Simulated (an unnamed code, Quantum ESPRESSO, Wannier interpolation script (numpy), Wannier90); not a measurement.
# CdAu: spin Hall conductivity from Wannier functions, part 2 of 2

How well does CdAu turn a charge current into a spin current?

Quantum ESPRESSO and Wannier90; PBE, plane waves, spinors with spin–orbit coupling; Wannier interpolation.

So far. Step 2 (Self-consistent run): The run, held to time reversal, converged; its Fermi energy lies at 18.71 eV on this program's zero. Step 6 (A changed input): Wannier90 stops at any keyword that it doesn't know. The line has to be spelt as in its list of keywords or removed.

### 8. Check of the interpolation

Level of this step: PBE plane-wave DFT on spinors with spin-orbit coupling, PseudoDojo norm-conserving fully relativistic potentials; Wannier interpolation (Wannier90).

Before any sum the model is held against the path.

File w.win:

```
(the same file with)
geninterp = true
```

On the command line:

```bash
$ OMP_NUM_THREADS=1 postw90.x w > geninterp.out
```

Log:

```text
[excerpt: banners, tables of k-points and intermediate centres left out]
                                    SYSTEM
                                    ------
                              Lattice Vectors (Ang)
                    a_1     3.320000   0.000000   0.000000
                    a_2     0.000000   3.320000   0.000000
                    a_3     0.000000   0.000000   3.320000
                   Unit Cell Volume:      36.59437  (Ang^3)
                        Reciprocal-Space Vectors (Ang^-1)
                    b_1     1.892526   0.000000   0.000000
                    b_2     0.000000   1.892526   0.000000
                    b_3     0.000000   0.000000   1.892526
 *----------------------------------------------------------------------------*
 |   Site       Fractional Coordinate          Cartesian Coordinate (Ang)     |
 +----------------------------------------------------------------------------+
 | cd   1   0.50000   0.50000   0.50000   |    1.66000   1.66000   1.66000    |
 | au   1   0.00000   0.00000   0.00000   |    0.00000   0.00000   0.00000    |
 *----------------------------------------------------------------------------*
 *-------------------------------- POSTW90 -----------------------------------*
 |  Number of Wannier Functions               :                36             |
 |  Number of electrons per state             :                 1             |
 |  Scissor shift applied to conduction bands :             0.000             |
 |  Number of valence bands                   :       not defined             |
 |  Fermi energy (eV)                         :             0.000             |
 |  Output verbosity (1=low, 5=high)          :                 1             |
 |  Timing Level (1=low, 5=high)              :                 1             |
[... cut ...]
 |  Global interpolation k-points defined     :                 F             |
 *----------------------------------------------------------------------------*
 *----------------------------------------------------------------------------*
 *------------------------Generic Band Interpolation--------------------------*
 |  Compute Properties at given k-points      :                 T             |
 |  Calculate band gradients                  :                 F             |
 |  Write data into a single file             :                 T             |
 *----------------------------------------------------------------------------*
 *---------------------------------- K-MESH ----------------------------------*
 +----------------------------------------------------------------------------+
 |                    Distance to Nearest-Neighbour Shells                    |
 |                    ------------------------------------                    |
 |          Shell             Distance (Ang^-1)          Multiplicity         |
 |          -----             -----------------          ------------         |
 +----------------------------------------------------------------------------+
 | The b-vectors are chosen automatically                                     |
 | The following shells are used:                       1                     |
 +----------------------------------------------------------------------------+
 |                        Shell   # Nearest-Neighbours                        |
 |                        -----   --------------------                        |
 |                          1               6                                 |
 +----------------------------------------------------------------------------+
 | Completeness relation is fully satisfied [Eq. (B1), PRB 56, 12847 (1997)]  |
 +----------------------------------------------------------------------------+
 |                  b_k Vectors (Ang^-1) and Weights (Ang^2)                  |
 |                  ----------------------------------------                  |
 |            No.         b_k(x)      b_k(y)      b_k(z)        w_b           |
 |            ---        --------------------------------     --------        |
 +----------------------------------------------------------------------------+
 |                           b_k Directions (Ang^-1)                          |
 |                           -----------------------                          |
 |            No.           x           y           z                         |
 |            ---        --------------------------------                     |
 +----------------------------------------------------------------------------+
 Reading restart information from file w.chk :
 written on   at 20:31:48 ... done
 *---------------------------------------------------------------------------*
 |                      Generic Band Interpolation routines                  |
 *---------------------------------------------------------------------------*
 |                                All done.                                  |
 *---------------------------------------------------------------------------*
 *===========================================================================*
 *===========================================================================*
 All done: postw90 exiting
```

Hardware: 1 MPI rank of Arm Neoverse V1, shared host.

Wannier model against the run's bands. The electronic bands at the labelled points (eV, zero at the Fermi level; # counts the bands kept):

| point | #7 | #8 | #9 | #10 | #11 | #12 | #13 | #14 |
| --- | --- | --- | --- | --- | --- | --- | --- | --- |
| Γ | -3.78 | -3.78 | -3.12 | -3.12 | 4.54 | 4.54 | 6.06 | 6.06 |
| halfway | -4.06 | -4.06 | -3.48 | -3.48 | 0.37 | 0.37 | 7.21 | 7.21 |
| X | -4.40 | -4.40 | -3.69 | -3.69 | -2.56 | -2.56 | 11.57 | 11.57 |
| halfway | -3.71 | -3.71 | -3.09 | -3.09 | -2.41 | -2.41 | 5.12 | 5.12 |
| M | -3.04 | -3.04 | -2.03 | -2.03 | -1.60 | -1.60 | 0.40 | 0.40 |
| halfway | -4.01 | -4.01 | -3.58 | -3.58 | 1.50 | 1.50 | 1.99 | 1.99 |
| Γ | -3.78 | -3.78 | -3.12 | -3.12 | 4.54 | 4.54 | 6.06 | 6.06 |
| halfway | -3.88 | -3.88 | -3.67 | -3.67 | 2.42 | 2.42 | 3.00 | 3.00 |
| R | -3.22 | -3.22 | 1.87 | 1.87 | 2.23 | 2.23 | 2.87 | 2.87 |
| halfway | -3.67 | -3.67 | -1.86 | -1.86 | -1.34 | -1.34 | 4.94 | 4.94 |
| X | -4.40 | -4.40 | -3.69 | -3.69 | -2.56 | -2.56 | 11.57 | 11.57 |

The same for DFT:

| point | #7 | #8 | #9 | #10 | #11 | #12 | #13 | #14 |
| --- | --- | --- | --- | --- | --- | --- | --- | --- |
| Γ | -3.78 | -3.78 | -3.12 | -3.12 | 3.73 | 3.73 | 5.15 | 5.15 |
| X | -4.40 | -4.40 | -3.69 | -3.69 | -2.56 | -2.56 | 9.47 | 9.47 |
| M | -3.04 | -3.04 | -2.03 | -2.03 | -1.60 | -1.60 | 0.40 | 0.40 |
| Γ | -3.78 | -3.78 | -3.12 | -3.12 | 3.73 | 3.73 | 5.15 | 5.15 |
| R | -3.22 | -3.22 | 1.87 | 1.87 | 2.23 | 2.23 | 2.87 | 2.87 |
| X | -4.40 | -4.40 | -3.69 | -3.69 | -2.56 | -2.56 | 9.47 | 9.47 |

This step gave:

| Property | Result |
| --- | --- |
| miss along the path near the Fermi energy, r.m.s. | 0.0939 eV |
| miss along the path near the Fermi energy, largest | 0.1955 eV |

### 9. Sums over the zone

Now the model is summed over the zone. Several meshes show the convergence; the finer ones use the symmetry of the state to skip equivalent points.

A script takes Wannier90's subspace and gauge as they are, with no iterations of its own, and reads the exact spin matrices. Pairs of states closer than 0.02 eV are damped in the spin and orbital sums (the key broadening serves the optics alone). Meshes are rounded to multiples of the Wannier mesh, and the results are averaged over the point group, which imposes its zeros and equalities. The key l_leaves_out drops the listed p shells from the orbital operator. 

File berry.in:

```
seed = w
model = wannier90
reduce_mesh = true
fermi_energy = 18.71194
temperature = 100
threads = 2
electrons = 23
meshes = 24 24 24  52 52 52  76 76 76
outer_window = 8.65 53.61
frozen_window = 8.65 21.71
l_leaves_out = 2 5  # p shells of the metals
broadening = 0.05
```

On the command line:

```bash
$ python berry.py berry.in
```

Log:

```text
Wannier interpolation of Berry-phase quantities

 bands 74, functions 36, k-points 64 (4 4 4), neighbours 6
 states in the outer window: 64 to 72; frozen: 22 to 28
 subspace: Omega_I = 26.3592 A^2 [...]; least singular value of the projections 2.17e-01; [...]; share on the trial orbitals 0.9876
 total spread 32.5492 A^2
   n      centre (A)                     spread (A^2)
   1    1.6591    1.6611    2.3243     1.0022
   2    1.7064    1.6414    2.3218     0.9991
   3    1.6596    1.6602    0.9950     0.9971
   4    1.6819    1.6532    0.9913     1.0020
   5    2.3258    1.6676    1.6604     1.0015
   6    0.9807    1.6593    1.6730     1.0180
[...]
sums are averaged over 96 operations of the point group (48 with time reversal)
 Fermi level of the model for 23 electrons at 100 K: 18.5231 eV (-189 meV from the typed one)
 model ready

 anomalous Hall conductivity at the Fermi level (S/cm)
   mesh            T = 0: yz          zx          xy    |  T: yz          zx          xy       points summed
   24   24   24          0.0         0.0         0.0  |         0.0         0.0         0.0     13824
   52   52   52          0.0         0.0         0.0  |         0.0         0.0         0.0      5376
   76   76   76          0.0         0.0         0.0  |         0.0         0.0         0.0     14080
 mesh 24 24 24: spin Hall z:xy x:yz y:zx     261.3     261.3     261.3; orbital     241.2     241.2     241.2; Nernst   0.000   0.000   0.000
 mesh 52 52 52: spin Hall z:xy x:yz y:zx     260.3     260.3     260.3; orbital     239.9     239.9     239.9; Nernst   0.000   0.000   0.000
 mesh 76 76 76: spin Hall z:xy x:yz y:zx     258.8     258.8     258.8; orbital     239.8     239.8     239.8; Nernst   0.000   0.000   0.000
 largest part removed by the averaging on the shifted mesh 24 24 24 (noise of model and mesh): ahc 2, shc 15, ohc 3

 at the Fermi level, T = 100 K: states below 22.999, density of states 0.474 /eV a cell
[...]
plasma energies xx yy zz (eV):    8.356    8.356    8.356
[...]
spin Hall conductivity ((hbar/e) S/cm); rows current, columns field
   x         0.0        0.0        0.0
             0.0        0.0      258.8
             0.0     -258.8        0.0
   y         0.0        0.0     -258.8
             0.0        0.0        0.0
           258.8        0.0        0.0
   z         0.0      258.8        0.0
          -258.8        0.0        0.0
             0.0        0.0        0.0
 orbital (atom-centred) Hall conductivity ((hbar/e) S/cm); rows current, columns field
   x         0.0        0.0        0.0
             0.0        0.0      239.8
             0.0     -239.8        0.0
   y         0.0        0.0     -239.8
             0.0        0.0        0.0
           239.8        0.0        0.0
   z         0.0      239.8        0.0
          -239.8        0.0        0.0
             0.0        0.0        0.0
[...]
done
```

The model misses the run's bands near the Fermi energy by more than 50 meV r.m.s. or 400 meV, so its sums are not taken as properties.

Read from the output:

```
least singular value of the projections            : 0.2167
miss along the path near the Fermi energy, r.m.s.  : 0.0939 eV
miss along the path near the Fermi energy, largest : 0.1955 eV
```

### 10. Spin Hall conductivity by postw90

postw90 gives one component by its own formula, as a check of size and sign.

File w.win:

```
(the same file with)
berry = true
berry_task = shc
shc_method = qiao
berry_kmesh = 12 12 12
shc_alpha = 1
shc_beta = 2
shc_gamma = 3
kubo_adpt_smr = false
kubo_smr_fixed_en_width = 0.1
fermi_energy_min = 17.7119
fermi_energy_max = 19.7119
fermi_energy_step = 0.1
```

On the command line:

```bash
$ OMP_NUM_THREADS=1 mpirun -n 2 postw90.x w > shc.out
```

Log:

```text
[excerpt: banners, tables of k-points and intermediate centres left out]
                                    SYSTEM
                                    ------
                              Lattice Vectors (Ang)
                    a_1     3.320000   0.000000   0.000000
                    a_2     0.000000   3.320000   0.000000
                    a_3     0.000000   0.000000   3.320000
                   Unit Cell Volume:      36.59437  (Ang^3)
                        Reciprocal-Space Vectors (Ang^-1)
                    b_1     1.892526   0.000000   0.000000
                    b_2     0.000000   1.892526   0.000000
                    b_3     0.000000   0.000000   1.892526
 *----------------------------------------------------------------------------*
 |   Site       Fractional Coordinate          Cartesian Coordinate (Ang)     |
 +----------------------------------------------------------------------------+
 | cd   1   0.50000   0.50000   0.50000   |    1.66000   1.66000   1.66000    |
 | au   1   0.00000   0.00000   0.00000   |    0.00000   0.00000   0.00000    |
 *----------------------------------------------------------------------------*
 *-------------------------------- POSTW90 -----------------------------------*
 |  Number of Wannier Functions               :                36             |
 |  Number of electrons per state             :                 1             |
 |  Scissor shift applied to conduction bands :             0.000             |
 |  Number of valence bands                   :       not defined             |
 |  Fermi energy     :      21 steps from   17.712 to   19.712 eV             |
 |  Output verbosity (1=low, 5=high)          :                 1             |
 |  Timing Level (1=low, 5=high)              :                 1             |
[... cut ...]
 +----------------------------------------------------------------------------+
 | Completeness relation is fully satisfied [Eq. (B1), PRB 56, 12847 (1997)]  |
 +----------------------------------------------------------------------------+
 |                  b_k Vectors (Ang^-1) and Weights (Ang^2)                  |
 |                  ----------------------------------------                  |
 |            No.         b_k(x)      b_k(y)      b_k(z)        w_b           |
 |            ---        --------------------------------     --------        |
 +----------------------------------------------------------------------------+
 |                           b_k Directions (Ang^-1)                          |
 |                           -----------------------                          |
 |            No.           x           y           z                         |
 |            ---        --------------------------------                     |
 +----------------------------------------------------------------------------+
 Reading restart information from file w.chk :
 written on   at 20:31:48 ... done
 Reading overlaps from w.mmn in get_AA_R
 Reading spin matrices from w.spn in get_SS_R : Created
 Reading spin matrices from w.spn in get_SHC_R : Created
 Reading overlaps from w.mmn in get_SHC_R
 Properties calculated in module  b e r r y
   * Spin Hall Conductivity
     Qiao's SHC (Phys.Rev.B 98.214402)
     Fermi energy scan
 Calculation started
 Interpolation grid: 12 12 12
 Using fixed smearing
       fixed smearing width    0.100 eV
 Output data files related to Spin Hall conductivity:
   * w-shc-fermiscan.dat
 All done: postw90 exiting
```

T = 0 K, mesh [12, 12, 12]. Table of spin Hall conductivity, z:xy by shift of the Fermi energy, zero at the Fermi energy typed for the model:

| shift of the Fermi energy (eV) | spin Hall conductivity, z:xy ((hbar/e) S/cm) |
| --- | --- |
| -1.000 | 468 |
| -0.900 | 448 |
| -0.800 | 443 |
| -0.700 | 264 |
| -0.600 | 182 |
| -0.500 | 271 |
| -0.400 | 270 |
| -0.300 | 259 |
| -0.200 | 228 |
| -0.100 | 147 |
| 0.000 | 132 |
| 0.100 | 154 |
| 0.200 | 32.9 |
| 0.300 | 334 |
| 0.400 | 327 |
| 0.500 | 399 |
| 0.600 | 397 |
| 0.700 | 1352 |
| 0.800 | 1348 |
| 0.900 | -155 |
| 1.000 | -180 |

The scan is centred on the Fermi energy typed for the model. At zero temperature and on this coarse mesh it is a rough check.

### 11. What came out

| Quantity | Value |
| --- | --- |
| Hall conductivities | none obtained |

What this shows: No Hall value is taken from this chain: the model missed its limits, as told above.

[Logs and program files are shortened in this print: banners, set-up blocks, solver, clock and traceback lines can be left out without a mark of their own.]

[Logs are printed without paths, hosts, clocks, repeated set-up lines and the standing remarks that a program may print on its own settings, such as how far it seeks lower states.]

[Hosts, paths, dates, database ids (printed as entryN), source tags and the programs' standing remarks are cut or masked in the printed files.]

[Where a cell is said to come from a database of computed structures, the database is the Materials Project.]

[Lattice constants of own cells that a recipe calls measured were typed without a cited source.]

[This study's Quantum ESPRESSO runs used version 7.5.]
